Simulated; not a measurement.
# ZnAu: convergence and level of theory in optics

Settings are changed, step by step, from a base run on ZnAu.

Main program and level: unnamed code; DFT, PBE, plane-wave PAW, default files, scalar-relativistic, independent-particle optical response without local fields.

## Step 1: Starting point

The structure is cubic, space group Pm-3m (No. 221). The conventional cell has a = 3.147 Å, b = 3.147 Å, c = 3.147 Å, α = 90.00°, β = 90.00°, γ = 90.00°. Nearest to Au lie 8 Zn at 2.73 Å. Nearest to Zn lie 8 Au at 2.73 Å. Farther neighbours are not listed.

## Step 2: Spectrum

With the density converged, the vertical transitions are summed over the zone.

input.yaml reads:

```yaml
crystal:
  lattice:
    - [3.147, 0.0, 0.0]
    - [0.0, 3.147, 0.0]
    - [0.0, 0.0, 3.147]
  atoms:
    - { symbol: Au, position: [0.0, 0.0, 0.0] }
    - { symbol: Zn, position: [0.5, 0.5, 0.5] }
kpoints:
  mp_grid: { grid: [9, 9, 9] }
scf:
  occupations: { method: fermi_dirac, width: 0.05 }
hamiltonian:
  xc: pbe
  pseudopotentials: { kind: paw }
output:
  optics:
    e_range: [0, 20]
    de: 0.05
    sigma: 0.15
    drude_damping: 0.05
    nscf_kmesh: { grid: [12, 12, 12] }
    bands: { spectra_wanted_up_to: 20 }
```

Command:

```sh
dft run input.yaml --threads 4 --pin off --max-ram 8192MiB --backend cpu --events-out ev --progress --plain --runs-dir out
```

Numbers of over 12 decimals in the logs are rounded to 6 here.

The log of the run:

```text
[...]
Crystal: 2 atoms, lattice volume = 31.167 Å³
Basis set: ecut = 420 eV, 619 PW (Γ)
Bands: 20, of which v1, the nominal top of the filled ones, is band 16 counted from 1 (15 counted from 0)
[...]
Space group: Pm-3m (ITA 221), of the structure as read, at distance tolerance 3.1e-5 Å
k-points: 35 of 729
[...]
preconditioner: auto → none  [insulator: Δε(μ)=0.243 eV  Ē_g=12.731 eV  σ=0.050 eV  W_gap=0.72  n_scr=6 (ndim 8)  ℏωp=31.9 eV  f_vac=0.000  D(μ)=0.61/eV (n_scr^D=0)  ε∞_Penn≈7.3]
[...]
SCF 1 converged in 9 iterations: F = -16468.759517 eV  dr2 = 2.12e-12
[...]
SCF converged after 9 iterations
Free energy (F): -16468.759517 eV
[...]
Fermi energy:    17.168039 eV
[...]
(head of the table of spectra)
# intraband_term = drude
# n_periodic_directions = 3
# eps1_interband_at_0(xx yy zz xy xz yz) = 28.337791 28.337791 28.337791 -0.000000 0.000000 -0.000000
# eps1_interband_at_0_completed(xx yy zz) = 28.473760 28.473760 28.473760
# k_sum = mesh_cells
# eps2_relative_error = 0.0026
# drude_weight_relative_error = 0.0013
# eps1_interband_at_0_relative_error = 0.0037
# f_sum_interband_n_eff(xx yy zz) = 15.588685 15.588685 15.588685
# f_sum_interband_n_eff_momentum_only(xx yy zz) = 9.433724 9.433724 9.433724
# fermi_ev = 17.086584
# fermi_mp_grid = 12 12 12
# fermi_mp_shift = 0 0 0
# occupation_method = fermi_dirac
# smearing_width_ev = 5e-2
# drude_damping_ev = 5e-2
# drude_plasma_energy_squared_ev2(xx yy zz xy xz yz) = 89.290375 89.290375 89.290375 0.000000 0.000000 0.000000
# drude_plasma_energy_ev(xx yy zz) = 9.449358 9.449358 9.449358
# f_sum_intraband_n_eff(xx yy zz) = 2.018275 2.018275 2.018275
# f_sum_n_eff(xx yy zz) = 17.606960 17.606960 17.606960 of n_electrons = 31.000000
```

The job ended after 15 s (4 threads of Intel Xeon Platinum 8488C (Sapphire Rapids), shared host; peak memory 1.1 GiB; 57 s of CPU time).

Numbers from this step:

- main peak of the optical conductivity above 1 eV, first axis: 7.839 eV
- Drude plasma energy, first axis: 9.449 eV
- bands summed: 36
- spectra valid up to: 32.34 eV
- program's estimate of the k-sum error in Im epsilon: 0.26 %
- electrons in the f-sum: 17.61

Im ε, any direction against photon energy; read off at these points:

```csv
photon energy (eV),"Im ε, any direction"
0.50,47.2
1.00,12.5
1.50,5.58
2.00,13.1
2.20,13.9
2.50,13.0
3.00,8.94
3.50,4.66
4.00,3.90
4.50,4.11
5.00,3.48
5.50,3.65
6.00,3.80
6.50,3.75
7.00,3.88
7.50,4.25
7.80,5.00
8.00,4.46
8.50,3.61
9.00,3.39
9.50,2.91
10.00,2.64
10.50,2.36
11.00,2.12
11.50,1.95
12.00,1.85
12.50,1.85
13.00,1.86
13.50,1.84
14.00,1.75
14.50,1.90
15.00,1.59
15.50,1.74
16.00,1.79
16.50,1.90
17.00,1.69
17.50,1.61
18.00,1.26
18.50,1.19
19.00,1.14
19.50,1.07
20.00,1.05
```

## Step 3: Functional LDA

The cell stays as it is, so only the potential changes with the functional.

This step: DFT, LDA, plane-wave PAW, default files, scalar-relativistic, independent-particle optical response without local fields.

input.yaml, as its differences from that of step 2:

```diff
@@ -13,3 +13,3 @@
 hamiltonian:
-  xc: pbe
+  xc: lda
   pseudopotentials: { kind: paw }
```

The log of the run:

```text
[...]
Crystal: 2 atoms, lattice volume = 31.167 Å³
Basis set: ecut = 420 eV, 619 PW (Γ)
Bands: 20, of which v1, the nominal top of the filled ones, is band 16 counted from 1 (15 counted from 0)
[...]
k-points: 35 of 729
[...]
SCF 1 converged in 8 iterations: F = -16111.622572 eV  dr2 = 2.48e-12
[...]
SCF converged after 8 iterations
Free energy (F): -16111.622572 eV
[...]
Fermi energy:    16.735301 eV
[...]
(head of the table of spectra)
# intraband_term = drude
# n_periodic_directions = 3
[...]
# eps1_interband_at_0_completed(xx yy zz) = 28.784691 28.784691 28.784691
# k_sum = mesh_cells
# eps2_relative_error = 0.0026
# drude_weight_relative_error = 0.0013
# eps1_interband_at_0_relative_error = 0.0037
# f_sum_interband_n_eff(xx yy zz) = 15.652316 15.652316 15.652316
# f_sum_interband_n_eff_momentum_only(xx yy zz) = 9.480991 9.480991 9.480991
# fermi_ev = 16.658790
# fermi_mp_grid = 12 12 12
# fermi_mp_shift = 0 0 0
# occupation_method = fermi_dirac
# smearing_width_ev = 5e-2
# drude_damping_ev = 5e-2
[...]
# drude_plasma_energy_ev(xx yy zz) = 9.441822 9.441822 9.441822
# f_sum_intraband_n_eff(xx yy zz) = 2.015057 2.015057 2.015057
# f_sum_n_eff(xx yy zz) = 17.667373 17.667373 17.667373 of n_electrons = 31.000000
```

The job ended after 15 s (4 threads; peak memory 1.1 GiB; 56 s of CPU time).

Read-outs, printed or worked out from the files:

```
main peak of the optical conductivity above 1 eV, first axis : 7.669 eV
Drude plasma energy, first axis                              : 9.442 eV
spectra valid up to                                          : 32.36 eV
electrons in the f-sum                                       : 17.67
```

The Im ε has structure finer than the step of the table below, so its rows give means over 1 eV, whole bins alone (the curve runs from 0.3 to 20 eV). Peaks (eV: height): base run 2.2: 13.9, 7.8: 5.00; functional LDA 2.1: 14.3, 7.7: 5.26.

The runs together. The Im ε by photon energy; means over each step:

```csv
photon energy (eV),base run,functional LDA
1,18.2,18.5
2,11.1,11.8
3,8.92,8.57
4,4.05,4.05
5,3.65,3.69
6,3.76,3.92
7,3.91,4.17
8,4.26,4.25
9,3.36,3.32
10,2.64,2.59
11,2.13,2.10
12,1.87,1.85
13,1.87,1.87
14,1.80,1.83
15,1.68,1.62
16,1.79,1.82
17,1.72,1.74
18,1.31,1.30
19,1.13,1.12
```

The conductivity's main peak above 1 eV goes from 7.84 to 7.67 eV and the Drude plasma energy along the first axis hardly moves (9.449 to 9.442 eV), at about the same cost.

## Step 4: Functional r2SCAN

r2SCAN is a meta-GGA; through the kinetic-energy density it tends to open gaps somewhat over a GGA.

This step: DFT, r2SCAN, plane-wave PAW, default files, scalar-relativistic, independent-particle optical response without local fields.

input.yaml, as its differences from that of step 3:

```diff
@@ -13,3 +13,3 @@
 hamiltonian:
-  xc: lda
+  xc: r2scan
   pseudopotentials: { kind: paw }
```

The log of the run:

```text
[...]
Crystal: 2 atoms, lattice volume = 31.167 Å³
Basis set: ecut = 500 eV, 751 PW (Γ), exchange–correlation on 96×96×96 points (64 copies of the dense FFT grid, shifted against one another)
Bands: 20, of which v1, the nominal top of the filled ones, is band 16 counted from 1 (15 counted from 0)
[...]
k-points: 35 of 729
[...]
SCF 1 converged in 10 iterations: F = -16489.610894 eV  dr2 = 2.27e-13
[...]
SCF converged after 10 iterations
Free energy (F): -16489.610894 eV
[...]
Fermi energy:    17.050590 eV
[...]
(head of the table of spectra)
# intraband_term = drude
# n_periodic_directions = 3
[...]
# eps1_interband_at_0_completed(xx yy zz) = 26.423844 26.423844 26.423844
# k_sum = mesh_cells
# eps2_relative_error = 0.0026
# drude_weight_relative_error = 0.0013
# eps1_interband_at_0_relative_error = 0.0037
# f_sum_interband_n_eff(xx yy zz) = 16.148249 16.148249 16.148249
# f_sum_interband_n_eff_momentum_only(xx yy zz) = 9.016618 9.016618 9.016618
# fermi_ev = 16.970229
# fermi_mp_grid = 12 12 12
# fermi_mp_shift = 0 0 0
# occupation_method = fermi_dirac
# smearing_width_ev = 5e-2
# drude_damping_ev = 5e-2
[...]
# drude_plasma_energy_ev(xx yy zz) = 9.667030 9.667030 9.667030
# f_sum_intraband_n_eff(xx yy zz) = 2.112330 2.112330 2.112330
# f_sum_n_eff(xx yy zz) = 18.260579 18.260579 18.260579 of n_electrons = 31.000000
```

Wall time 19 s (4 threads); peak memory 1.1 GiB.

Numbers from this step:

| Quantity | Value |
| --- | --- |
| main peak of the optical conductivity above 1 eV, first axis | 8.508 eV |
| Drude plasma energy, first axis | 9.667 eV |
| spectra valid up to | 33.76 eV |
| electrons in the f-sum | 18.26 |

The runs together. Table of Im ε by photon energy; read off at these points:

```csv
photon energy (eV),base run,functional r2SCAN
0.50,47.2,45.9
1.00,12.5,17.3
1.50,5.58,5.95
2.00,13.1,10.9
2.20,13.9,13.5
2.30,13.8,13.7
2.50,13.0,13.3
3.00,8.94,10.7
3.50,4.66,4.73
4.00,3.90,3.56
4.50,4.11,3.62
5.00,3.48,3.64
5.50,3.65,3.15
6.00,3.80,3.34
6.50,3.75,3.37
7.00,3.88,3.33
7.50,4.25,3.40
7.80,5.00,3.56
8.00,4.46,3.69
8.50,3.61,4.29
9.00,3.39,3.34
9.50,2.91,3.27
10.00,2.64,2.78
10.50,2.36,2.54
11.00,2.12,2.27
11.50,1.95,2.05
12.00,1.85,1.88
12.50,1.85,1.77
13.00,1.86,1.76
13.50,1.84,1.74
14.00,1.75,1.77
14.50,1.90,1.63
15.00,1.59,1.66
15.50,1.74,1.67
16.00,1.79,1.71
16.50,1.90,1.59
17.00,1.69,1.74
17.50,1.61,1.80
18.00,1.26,1.49
18.50,1.19,1.46
19.00,1.14,1.18
19.50,1.07,1.15
20.00,1.05,1.06
```

The conductivity's main peak above 1 eV goes from 7.84 to 8.51 eV and the Drude plasma energy along the first axis goes from 9.45 to 9.67 eV, at about the same cost.

## Step 5: Spin-orbit coupling

Does spin-orbit coupling matter here? It needs spinor wave functions, so it costs several times more.

This step: DFT, PBE, plane-wave PAW, default files, with spin-orbit coupling, independent-particle optical response without local fields.

input.yaml, as its differences from that of step 4:

```diff
@@ -13,4 +13,7 @@
 hamiltonian:
-  xc: r2scan
-  pseudopotentials: { kind: paw }
+  xc: pbe
+  pseudopotentials: { kind: paw_fr }
+magnetization:
+  noncollinear: true
+  spin_orbit: true
 output:
```

The log of the run:

```text
[...]
Crystal: 2 atoms, lattice volume = 31.167 Å³
Basis set: ecut = 420 eV, 619 PW (Γ)
Bands: 40, of which v1, the nominal top of the filled ones, is band 31 counted from 1 (30 counted from 0)
[...]
k-points: 35 of 729
[...]
SCF 1 converged in 10 iterations: F = -16506.312016 eV  dr2 = 3.31e-13
[...]
SCF converged after 10 iterations
Magnetization: |M| = 0.0000 μB,  M = (+0.0000, +0.0000, +0.0000) μB
[...]
Free energy (F): -16506.312016 eV
[...]
Fermi energy:    17.152018 eV
[...]
(head of the table of spectra)
# intraband_term = drude
# n_periodic_directions = 3
[...]
# eps1_interband_at_0_completed(xx yy zz) = 21.307355 21.307355 21.307355
# k_sum = mesh_cells
# eps2_relative_error = 0.0049
# drude_weight_relative_error = 0.0033
# eps1_interband_at_0_relative_error = 0.0093
# f_sum_interband_n_eff(xx yy zz) = 15.457491 15.457491 15.457491
# f_sum_interband_n_eff_momentum_only(xx yy zz) = 9.444140 9.444140 9.444140
# fermi_ev = 17.090620
# fermi_mp_grid = 12 12 12
# fermi_mp_shift = 0 0 0
# occupation_method = fermi_dirac
# smearing_width_ev = 5e-2
# drude_damping_ev = 5e-2
[...]
# drude_plasma_energy_ev(xx yy zz) = 9.221823 9.221823 9.221823
# f_sum_intraband_n_eff(xx yy zz) = 1.922247 1.922247 1.922247
# f_sum_n_eff(xx yy zz) = 17.379738 17.379738 17.379738 of n_electrons = 31.000000
```

The job ended after 52 s (4 threads; peak memory 1.6 GiB).

This step gave:

| Item | Value |
| --- | --- |
| main peak of the optical conductivity above 1 eV, first axis | 8.242 eV |
| Drude plasma energy, first axis | 9.222 eV |
| bands summed | 71 |
| spectra valid up to | 32.34 eV |
| program's estimate of the k-sum error in Im epsilon | 0.49 % |
| electrons in the f-sum | 17.38 |

The Im ε has structure finer than the step of the table below, so its rows give means over 1 eV, whole bins alone (the curve runs from 0.3 to 20 eV). Peaks (eV: height): base run 2.2: 13.9, 7.8: 5.00; spin-orbit coupling 2.2: 13.7.

The runs together. Im ε against photon energy; means over each step:

```csv
photon energy (eV),base run,spin-orbit coupling
1,18.2,21.0
2,11.1,10.8
3,8.92,9.11
4,4.05,4.78
5,3.65,4.19
6,3.76,3.94
7,3.91,4.12
8,4.26,4.11
9,3.36,3.25
10,2.64,2.63
11,2.13,2.16
12,1.87,1.87
13,1.87,1.87
14,1.80,1.79
15,1.68,1.74
16,1.79,1.73
17,1.72,1.62
18,1.31,1.38
19,1.13,1.14
```

The conductivity's main peak above 1 eV goes from 7.84 to 8.24 eV and the Drude plasma energy along the first axis goes from 9.45 to 9.22 eV, at 3.4 times the base run's time.

## Step 6: The ladder

Times are for 4 threads of Intel Xeon Platinum 8488C (Sapphire Rapids), shared host. The runs compared:

```csv
no.,run,"Drude plasma energy, first axis (eV)","main peak of the optical conductivity above 1 eV, first axis (eV)",time,memory (GiB)
1,spectrum,9.449,7.839,15 s,1.1
2,functional LDA,9.442,7.669,15 s,1.1
3,functional r2SCAN,9.667,8.508,19 s,1.1
4,spin-orbit coupling,9.222,8.242,52 s,1.6
```

## Step 7: Results

```yaml
main_peak_of_the_optical_conductivity_above_1_ev_first_axis: 7.84 eV
drude_plasma_energy_first_axis: 9.45 eV
```

What this shows: The Drude plasma energy along the first axis moves most in “spin-orbit coupling” (-2 %) and “functional r2SCAN” (+2 %). It changes by under 1 % in “functional LDA”. Along x the bare Drude plasma energy is 9.4 eV; Re ε first rises through zero at 5.73 eV, far lower, because interband transitions screen the carriers. Im ε is 3.8 there, so the loss peak at that energy is weak. Across the runs of step 6 the Drude plasma energy, first axis runs from 9.22 eV (spin-orbit coupling) to 9.67 eV (functional r2SCAN), while the wall time spans a factor of 3.5. In the base run ε includes the program's bounded estimate of what the bands above those summed add. The carriers' damping of 0.05 eV is typed, not computed; at 0.8 eV the carriers give 32 % of Im ε along the first axis; the rest comes from the sum over bands, which at low energy also holds close bands and the noise of the mesh. Spin-orbit coupling is left out of the base run although heavy atoms are present. The Fermi-Dirac width of 0.05 eV acts as an electron temperature of 580 K in the carriers' term.

[Logs are printed without paths, hosts, clocks, repeated set-up lines and the standing remarks that a program may print on its own settings, such as how far it seeks lower states.]

[Hosts, paths, dates, database ids (printed as entryN), source tags and the programs' standing remarks are cut or masked in the printed files.]
